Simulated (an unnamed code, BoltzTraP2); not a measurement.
**MgO (Periclase): gap and masses at several levels of theory**

Which level of theory is worth its cost for the band edges of MgO (Periclase)?

Method: DFT PBEsol, scalar-relativistic, plane waves, PAW, in the first sound run; inputs show where later runs differ, in the unnamed code.

Experimental background.

For MgO, rocksalt (bulk crystal), “Electronic structure of alkaline earth and post-transition metal oxides” (2009, arxiv:0908.1581) quotes earlier work: band gap (literature experimental gap) 7.83 eV [Literature value based on experiment; other listed experimental values range from 7.7 to …].

The database entry behind the starting cell differs from later determinations by our own check (about 0.1 % long), so it need not match the best structure at ambient conditions.

## Step 1: Set-up

Symmetry: Fm-3m, No. 225, cubic system. Conventional cell: a = 4.217 Å, b = 4.217 Å, c = 4.217 Å, α = 90.00°, β = 90.00°, γ = 90.00°. Nearest to Mg lie 6 O at 2.11 Å. Nearest to O lie 6 Mg at 2.11 Å. Farther neighbours and most contacts between anions are not listed.

## Step 2: The cell as tabulated

The cell keeps its given size, so that the results do not carry the functional's error in volume. Symmetry or small forces leave the ions in place.

The input, input.yaml:

```yaml
crystal:
  lattice:
    - [0.0, 2.1085, 2.1085]
    - [2.1085, 0.0, 2.1085]
    - [2.1085, 2.1085, 0.0]
  atoms:
    - { symbol: Mg, position: [0.0, 0.0, 0.0] }
    - { symbol: O, position: [0.5, 0.5, 0.5] }
kpoints:
  mp_grid: { grid: [10, 10, 10] }
hamiltonian:
  xc: pbesol
scf:
  occupations: { method: gaussian, width: 0.02 }
output:
  forces: true
  stress: true
  eigenvalues: true
  populations: true
  write_density: true
  write_potential: true
  elf: true
  volumetric_format: npy
```

The run is started by

```sh
$ dft run input.yaml --threads 4 --pin off --max-ram 9216MiB --backend cpu --events-out ev --progress --plain --runs-dir out
```

Numbers of over 12 decimals in the logs are rounded to 6 here.

Log:

```text
Engine: dft, aarch64-unknown-linux-gnu
Pseudopotentials: kind: paw
Pseudopotential: Mg, paw, valence charge 10, recommended cutoff 420 eV (normal), Mg.paw
Pseudopotential: O, paw, valence charge 6, recommended cutoff 420 eV (normal), O.paw
Functional definition: PBEsol
  exchange = pbesol_x
  correlation = pbesol_c
Crystal: 2 atoms, lattice volume = 18.748 Å³
[...]
k-point 1: bands = [... 4 lower, -9.0960, 7.3079, 7.9021, 7.9021, 13.2047, 22.3480, 23.8624, 23.8624]
  k-point 2: bands = [... 4 lower, -8.7924, 5.9759, 7.7307, 7.7307, 14.3986, 20.8298, 24.3404, 24.3404]
  k-point 46: bands = [... 4 lower, -7.5847, 4.6154, 5.4262, 6.2255, 18.8116, 19.6784, 19.9935, 23.7337]
--- Löwdin populations: 2 sites ---
  site symbol       q [e]
     0     Mg      8.4738
     1      O      7.3745
  spilling = 0.009484 (of n_electrons = 16.000000)
[key lines of the parts left out:]
SCF converged after 6 iterations
Free energy (F): -2475.871378 eV
Fermi energy:    10.270186 eV
P = ⅓ Tr σ = -0.3211 GPa (-3.211 kbar)
```

Wall time 0.42 s (4 threads of Arm Neoverse V2, shared host); peak memory 0.26 GiB.

Numbers from this step:

```yaml
free_energy: -2475.8714 eV
pressure: -0.3211 GPa
energy_per_atom: -1237.9357 eV
volume_per_atom: 9.374 Å³
vbm_k: 0, 0, 0
cbm_k: 0, 0, 0
gap_on_the_ground_state_mesh: 4.600 eV
direct_gap_on_the_ground_state_mesh: 4.600 eV
```

At this level the gap is 4.60 eV on the k-mesh of the self-consistent run, which can miss the band edges.

## Step 3: Curvature at the band edges

The curvature is taken from levels at small steps around each extremum, in 13 directions and at two step lengths.

input.yaml, the sections that differ from step 2:

```yaml
scf:
  occupations: { method: gaussian, width: 0.01 }
  n_extra_bands: 8
output:
  eigenvalues: true
  eigenstates:
    kpoints:
      - [0.0, 0.0, 0.0]
      - [0.0, 0.002684626, 0.002684626]
      - [0.002684626, 0.0, 0.002684626]
      - [0.002684626, 0.002684626, 0.0]
      - [0.001898317, 0.001898317, 0.003796634]
      - [-0.001898317, 0.001898317, 0.0]
      - [0.001898317, 0.003796634, 0.001898317]
      - [-0.001898317, 0.0, 0.001898317]
      [... 98 more points cut here ...]
checkpoint:
  read: start.run
  write: ck
  compress: false
  write_wavefunctions: false
  write_every: 100000
# crystal, kpoints, hamiltonian: as in step 2
```

Log:

```text
Warning: checkpoint.read: basis.xc_grid differs: saved 2, current 1 (points along each axis for each point of the dense box; where the key is left out runs that use forces, runs that use the stress, dielectric runs by a finite field, finite-displacement phonons, runs of phonons.displacement_patterns under a GGA or a meta-GGA, phonons by method: dfpt, dielectric runs by the response, runs on support functions, runs on [...]
[...]
--- Band table (eV; the first three rows and the last of 47) ---
  k-point 0: bands = [... 4 lower, -9.2065, 7.9701, 7.9701, 7.9701, 12.5703, 23.6252, 23.6252, 23.6252, ... 4 higher]
  k-point 1: bands = [... 4 lower, -9.0959, 7.3079, 7.9021, 7.9021, 13.2048, 22.3481, 23.8625, 23.8625, ... 4 higher]
  k-point 2: bands = [... 4 lower, -8.7923, 5.9759, 7.7307, 7.7307, 14.3987, 20.8299, 24.3405, 24.3405, ... 4 higher]
  k-point 46: bands = [... 4 lower, -7.5846, 4.6155, 5.4262, 6.2255, 18.8116, 19.6784, 19.9936, 23.7338, ... 4 higher]
[key lines of the parts left out:]
SCF converged after 6 iterations
Free energy (F): -2475.871403 eV
Fermi energy:    10.270201 eV
```

Elapsed: 0.66 s, on 4 threads; peak memory 0.25 GiB; 2 s of CPU time.

Numbers from this step:

- gap: 4.600 eV
- least direct gap at the extrema: 4.600 eV

Principal masses from central differences at 0.008 and 0.03 1/Å; none where several bands meet, where no mass tensor could be fitted or where the gap at the point is too small for a parabola. Band extrema:

| band | point | k1 | k2 | k3 | valleys in the zone | degeneracy | E - E_VBM (eV) | direct gap there (eV) | m1 (m_e) | m2 (m_e) | m3 (m_e) | DOS mass of one valley (m_e) | conductivity mass (m_e) | non-parabolicity (1/eV) |
| --- | --- | --- | --- | --- | --- | --- | --- | --- | --- | --- | --- | --- | --- | --- |
| conduction | Γ | 0 | 0 | 0 | 1 | 1 | 4.6 | 4.6 | 0.34 | 0.34 | 0.34 | 0.34 | 0.34 | - |
| valence | Γ | 0 | 0 | 0 | 1 | 3 | 0 | 4.6 | - | - | - | - | - | - |

The refined gap is 4.600 eV, within a few meV of the value on the ground-state mesh. The valence top is threefold here, which spin–orbit coupling would split.

## Step 4: Self-consistent run, BLYP

This step: DFT BLYP, scalar-relativistic, plane waves, PAW (unnamed code).

input.yaml, the sections that differ from step 3:

```yaml
hamiltonian:
  xc: blyp
scf:
  occupations: { method: gaussian, width: 0.01 }
output:
  forces: true
  stress: true
  eigenvalues: true
  populations: true
  write_density: true
  write_potential: true
  elf: true
  volumetric_format: npy
# crystal, kpoints: as in step 3
# checkpoint: removed
```

Log:

```text
[...]
Crystal: 2 atoms, lattice volume = 18.748 Å³
Basis set: ecut = 420 eV, 339 PW (Γ), exchange–correlation on 40×40×40 points (8 copies of the dense FFT grid, shifted against one another)
Bands: 12, of which v1, the nominal top of the filled ones, is band 8 counted from 1 (7 counted from 0)
Symmetry: 48 space group operations
[...]
k-points: 47 of 1000
[...]
k-point 1: bands = [... 4 lower, -8.6196, 7.7793, 8.3348, 8.3348, 13.9911, 23.2001, 24.5786, 24.5786]
  k-point 2: bands = [... 4 lower, -8.3253, 6.4976, 8.1674, 8.1674, 15.1724, 21.7294, 25.0460, 25.0460]
  k-point 46: bands = [... 4 lower, -7.1608, 5.1883, 5.9654, 6.7055, 19.7192, 20.2465, 20.8537, 24.3913]
--- Löwdin populations: 2 sites ---
  site symbol       q [e]
     0     Mg      8.4557
     1      O      7.4070
  spilling = 0.008584 (of n_electrons = 16.000000)
[key lines of the parts left out:]
SCF converged after 6 iterations
Free energy (F): -2499.401966 eV
Fermi energy:    10.894257 eV
P = ⅓ Tr σ = 6.2813 GPa (62.813 kbar)
```

Wall time 0.44 s (4 threads); peak memory 0.26 GiB; 1.2 s of CPU time.

This step gave:

```
free energy                         : -2499.4020 eV
pressure                            : 6.281 GPa
energy per atom                     : -1249.7010 eV
gap on the ground-state mesh        : 4.986 eV
direct gap on the ground-state mesh : 4.986 eV
```

Against step 2 (now BLYP and smearing width 0.01 eV), the gap on the ground-state mesh goes from 4.60 to 4.99 eV.

## Step 5: Curvature at the band edges, BLYP

Against step 3, at the same geometry, the functional changes.

input.yaml, the sections that differ from step 4:

```yaml
scf:
  occupations: { method: gaussian, width: 0.01 }
  n_extra_bands: 8
output:
  eigenvalues: true
  eigenstates:
    kpoints:
      - [0.0, 0.0, 0.0]
      - [0.0, 0.002684626, 0.002684626]
      - [0.002684626, 0.0, 0.002684626]
      - [0.002684626, 0.002684626, 0.0]
      - [0.001898317, 0.001898317, 0.003796634]
      - [-0.001898317, 0.001898317, 0.0]
      - [0.001898317, 0.003796634, 0.001898317]
      - [-0.001898317, 0.0, 0.001898317]
      [... 98 more points cut here ...]
checkpoint:
  read: start.run
  write: ck
  compress: false
  write_wavefunctions: false
  write_every: 100000
# crystal, kpoints, hamiltonian: as in step 4
```

Total energies of two functionals don't compare.

Log:

```text
[...]
Crystal: 2 atoms, lattice volume = 18.748 Å³
Basis set: ecut = 420 eV, 339 PW (Γ), exchange–correlation on 40×40×40 points (8 copies of the dense FFT grid, shifted against one another)
Bands: 16, of which v1, the nominal top of the filled ones, is band 8 counted from 1 (7 counted from 0)
Symmetry: 48 space group operations
[...]
k-points: 47 of 1000
[...]
--- Band table (eV; the first three rows and the last of 47) ---
  k-point 0: bands = [... 4 lower, -8.7269, 8.4012, 8.4012, 8.4012, 13.3873, 24.3428, 24.3428, 24.3428, ... 4 higher]
  k-point 1: bands = [... 4 lower, -8.6196, 7.7793, 8.3348, 8.3348, 13.9911, 23.2001, 24.5786, 24.5786, ... 4 higher]
  k-point 2: bands = [... 4 lower, -8.3253, 6.4976, 8.1674, 8.1674, 15.1724, 21.7294, 25.0460, 25.0460, ... 4 higher]
  k-point 46: bands = [... 4 lower, -7.1608, 5.1883, 5.9654, 6.7055, 19.7192, 20.2465, 20.8537, 24.3913, ... 4 higher]
[key lines of the parts left out:]
SCF converged after 2 iterations
Free energy (F): -2499.401966 eV
Fermi energy:    10.894257 eV
```

It took 0.62 s on 4 threads; peak memory 0.25 GiB; 1.8 s of CPU time.

Numbers from this step:

```yaml
gap: 4.986 eV
least_direct_gap_at_the_extrema: 4.986 eV
```

Principal masses from central differences at 0.008 and 0.03 1/Å; none where several bands meet, where no mass tensor could be fitted or where the gap at the point is too small for a parabola. Band extrema:

```
      band  point  k1  k2  k3  valleys in the zone  degeneracy  E - E_VBM (eV)  direct gap there (eV)  m1 (m_e)  m2 (m_e)  m3 (m_e)  DOS mass of one valley (m_e)  conductivity mass (m_e)  non-parabolicity (1/eV)
conduction      Γ   0   0   0                    1           1           4.986                  4.986     0.364     0.364     0.364                         0.364                    0.364                        -
   valence      Γ   0   0   0                    1           3               0                  4.986         -         -         -                             -                        -                        -
```

The gap goes from 4.60 eV at the first level to 4.99 eV.

## Step 6: Ground state, r2SCAN

The same cell under r2SCAN, with the cutoff that its files recommend.

This step: DFT r2SCAN, scalar-relativistic, plane waves, PAW (unnamed code).

input.yaml, the sections that differ from step 5:

```yaml
hamiltonian:
  xc: r2scan
scf:
  occupations: { method: gaussian, width: 0.01 }
output:
  forces: true
  stress: true
  eigenvalues: true
  populations: true
# crystal, kpoints: as in step 5
# checkpoint: removed
```

Log:

```text
[...]
Crystal: 2 atoms, lattice volume = 18.748 Å³
Basis set: ecut = 500 eV, 531 PW (Γ), exchange–correlation on 96×96×96 points (64 copies of the dense FFT grid, shifted against one another)
Bands: 12, of which v1, the nominal top of the filled ones, is band 8 counted from 1 (7 counted from 0)
Symmetry: 48 space group operations
[...]
k-points: 47 of 1000
[...]
k-point 1: bands = [... 4 lower, -10.4028, 7.0501, 7.6063, 7.6063, 13.8818, 23.2449, 24.7309, 24.7309]
  k-point 2: bands = [... 4 lower, -10.1101, 5.7417, 7.4313, 7.4313, 15.0943, 21.7415, 25.2537, 25.2537]
  k-point 46: bands = [... 4 lower, -8.9665, 4.3609, 5.1614, 5.9480, 19.6674, 20.6896, 20.9377, 24.7603]
--- Löwdin populations: 2 sites ---
  site symbol       q [e]
     0     Mg      8.4395
     1      O      7.4192
  spilling = 0.008833 (of n_electrons = 16.000000)
[key lines of the parts left out:]
SCF converged after 6 iterations
Free energy (F): -2498.334227 eV
Fermi energy:    10.471801 eV
P = ⅓ Tr σ = -1.4636 GPa (-14.636 kbar)
```

The job ended after 0.75 s (4 threads; peak memory 0.32 GiB).

Numbers from this step:

- free energy: -2498.3342 eV
- pressure: -1.464 GPa
- energy per atom: -1249.1671 eV
- gap on the ground-state mesh: 5.593 eV
- direct gap on the ground-state mesh: 5.593 eV

Between step 4 and this run (r2SCAN and cutoff 500 eV) the value for the gap on the ground-state mesh moves from 4.99 eV to 5.59 eV.

## Step 7: Effective masses, r2SCAN

The geometry of step 5 again, with the functional and the cutoff changed.

input.yaml, the sections that differ from step 6:

```yaml
scf:
  occupations: { method: gaussian, width: 0.01 }
  n_extra_bands: 8
output:
  eigenvalues: true
  eigenstates:
    kpoints:
      - [0.0, 0.0, 0.0]
      - [0.0, 0.002684626, 0.002684626]
      - [0.002684626, 0.0, 0.002684626]
      - [0.002684626, 0.002684626, 0.0]
      - [0.001898317, 0.001898317, 0.003796634]
      - [-0.001898317, 0.001898317, 0.0]
      - [0.001898317, 0.003796634, 0.001898317]
      - [-0.001898317, 0.0, 0.001898317]
      [... 98 more points cut here ...]
checkpoint:
  read: start.run
  write: ck
  compress: false
  write_wavefunctions: false
  write_every: 100000
# crystal, kpoints, hamiltonian: as in step 6
```

The cutoff isn't typed and follows the default for these files.

Log:

```text
[...]
Crystal: 2 atoms, lattice volume = 18.748 Å³
Basis set: ecut = 500 eV, 531 PW (Γ), exchange–correlation on 96×96×96 points (64 copies of the dense FFT grid, shifted against one another)
Bands: 16, of which v1, the nominal top of the filled ones, is band 8 counted from 1 (7 counted from 0)
Symmetry: 48 space group operations
[...]
k-points: 47 of 1000
[...]
--- Band table (eV; the first three rows and the last of 47) ---
  k-point 0: bands = [... 4 lower, -10.5097, 7.6753, 7.6753, 7.6753, 13.2684, 24.4788, 24.4788, 24.4788, ... 4 higher]
  k-point 1: bands = [... 4 lower, -10.4028, 7.0502, 7.6064, 7.6064, 13.8819, 23.2449, 24.7309, 24.7309, ... 4 higher]
  k-point 2: bands = [... 4 lower, -10.1101, 5.7417, 7.4314, 7.4314, 15.0943, 21.7415, 25.2537, 25.2537, ... 4 higher]
  k-point 46: bands = [... 4 lower, -8.9664, 4.3609, 5.1614, 5.9481, 19.6674, 20.6896, 20.9377, 24.7604, ... 4 higher]
[key lines of the parts left out:]
SCF converged after 2 iterations
Free energy (F): -2498.334227 eV
Fermi energy:    10.471839 eV
```

It took 1.1 s on 4 threads; peak memory 0.29 GiB.

Numbers from this step:

| Quantity | Value |
| --- | --- |
| gap | 5.593 eV |
| least direct gap at the extrema | 5.593 eV |

Principal masses from central differences at 0.008 and 0.03 1/Å; none where several bands meet, where no mass tensor could be fitted or where the gap at the point is too small for a parabola. Band extrema:

```
      band  point  k1  k2  k3  valleys in the zone  degeneracy  E - E_VBM (eV)  direct gap there (eV)  m1 (m_e)  m2 (m_e)  m3 (m_e)  DOS mass of one valley (m_e)  conductivity mass (m_e)  non-parabolicity (1/eV)
conduction      Γ   0   0   0                    1           1           5.593                  5.593     0.362     0.362     0.362                         0.362                    0.362                        -
   valence      Γ   0   0   0                    1           3               0                  5.593         -         -         -                             -                        -                        -
```

The gap goes from 4.60 eV at the first level to 5.59 eV.

## Step 8: Self-consistent run, PBE

This step: DFT PBE, scalar-relativistic, plane waves, PAW (unnamed code).

input.yaml, the sections that differ from step 7:

```yaml
hamiltonian:
  xc: pbe
scf:
  occupations: { method: gaussian, width: 0.01 }
output:
  forces: true
  stress: true
  eigenvalues: true
  populations: true
# crystal, kpoints: as in step 7
# checkpoint: removed
```

Log:

```text
[...]
Crystal: 2 atoms, lattice volume = 18.748 Å³
Basis set: ecut = 420 eV, 339 PW (Γ), exchange–correlation on 40×40×40 points (8 copies of the dense FFT grid, shifted against one another)
Bands: 12, of which v1, the nominal top of the filled ones, is band 8 counted from 1 (7 counted from 0)
Symmetry: 48 space group operations
[...]
k-points: 47 of 1000
[...]
k-point 1: bands = [... 4 lower, -9.0346, 7.4422, 8.0244, 8.0244, 13.4281, 22.6384, 24.1301, 24.1301]
  k-point 2: bands = [... 4 lower, -8.7371, 6.1283, 7.8551, 7.8551, 14.6245, 21.1232, 24.6095, 24.6095]
  k-point 46: bands = [... 4 lower, -7.5584, 4.7915, 5.5907, 6.3718, 19.0942, 19.9089, 20.2627, 23.9922]
--- Löwdin populations: 2 sites ---
  site symbol       q [e]
     0     Mg      8.4652
     1      O      7.3898
  spilling = 0.009066 (of n_electrons = 16.000000)
[key lines of the parts left out:]
SCF converged after 6 iterations
Free energy (F): -2494.132766 eV
Fermi energy:    10.445901 eV
P = ⅓ Tr σ = 4.0958 GPa (40.958 kbar)
```

The job ended after 0.37 s (4 threads; peak memory 0.26 GiB; 1 s of CPU time).

This step gave:

* free energy: -2494.1328 eV
* pressure: 4.096 GPa
* energy per atom: -1247.0664 eV
* gap on the ground-state mesh: 4.709 eV
* direct gap on the ground-state mesh: 4.709 eV

Against step 6 (now PBE and cutoff 420 eV), the gap on the ground-state mesh goes from 5.59 to 4.71 eV.

## Step 9: Effective masses, PBE

Against step 7, at the same geometry, the functional and the cutoff change.

input.yaml, the sections that differ from step 8:

```yaml
scf:
  occupations: { method: gaussian, width: 0.01 }
  n_extra_bands: 8
output:
  eigenvalues: true
  eigenstates:
    kpoints:
      - [0.0, 0.0, 0.0]
      - [0.0, 0.002684626, 0.002684626]
      - [0.002684626, 0.0, 0.002684626]
      - [0.002684626, 0.002684626, 0.0]
      - [0.001898317, 0.001898317, 0.003796634]
      - [-0.001898317, 0.001898317, 0.0]
      - [0.001898317, 0.003796634, 0.001898317]
      - [-0.001898317, 0.0, 0.001898317]
      [... 98 more points cut here ...]
checkpoint:
  read: start.run
  write: ck
  compress: false
  write_wavefunctions: false
  write_every: 100000
# crystal, kpoints, hamiltonian: as in step 8
```

Log:

```text
[...]
Crystal: 2 atoms, lattice volume = 18.748 Å³
Basis set: ecut = 420 eV, 339 PW (Γ)
Bands: 16, of which v1, the nominal top of the filled ones, is band 8 counted from 1 (7 counted from 0)
Symmetry: 48 space group operations
[...]
k-points: 47 of 1000
[...]
--- Band table (eV; the first three rows and the last of 47) ---
  k-point 0: bands = [... 4 lower, -9.1430, 8.0914, 8.0914, 8.0914, 12.8005, 23.8928, 23.8928, 23.8928, ... 4 higher]
  k-point 1: bands = [... 4 lower, -9.0346, 7.4422, 8.0243, 8.0243, 13.4282, 22.6385, 24.1302, 24.1302, ... 4 higher]
  k-point 2: bands = [... 4 lower, -8.7371, 6.1283, 7.8551, 7.8551, 14.6247, 21.1233, 24.6096, 24.6096, ... 4 higher]
  k-point 46: bands = [... 4 lower, -7.5584, 4.7915, 5.5907, 6.3718, 19.0942, 19.9089, 20.2628, 23.9923, ... 4 higher]
[key lines of the parts left out:]
SCF converged after 6 iterations
Free energy (F): -2494.132804 eV
Fermi energy:    10.445960 eV
```

Elapsed: 0.63 s, on 4 threads; peak memory 0.24 GiB; 1.9 s of CPU time.

This step gave:

| Quantity | Value |
| --- | --- |
| gap | 4.709 eV |
| least direct gap at the extrema | 4.709 eV |

Principal masses from central differences at 0.008 and 0.03 1/Å; none where several bands meet, where no mass tensor could be fitted or where the gap at the point is too small for a parabola. Band extrema:

```csv
band,point,k1,k2,k3,valleys in the zone,degeneracy,E - E_VBM (eV),direct gap there (eV),m1 (m_e),m2 (m_e),m3 (m_e),DOS mass of one valley (m_e),conductivity mass (m_e),non-parabolicity (1/eV)
conduction,Γ,0,0,0,1,1,4.709,4.709,0.345,0.345,0.345,0.345,0.345,-
valence,Γ,0,0,0,1,3,0,4.709,-,-,-,-,-,-
```

The gap goes from 4.60 eV at the first level to 4.71 eV.

(Part 1 of 2 ends here.)

[Launcher and loader lines and one remark on files are left out of these logs.]

[Logs are printed without paths, hosts, clocks, repeated set-up lines and the standing remarks that a program may print on its own settings, such as how far it seeks lower states.]

[Hosts, paths, dates, database ids (printed as entryN), source tags and the programs' standing remarks are cut or masked in the printed files.]
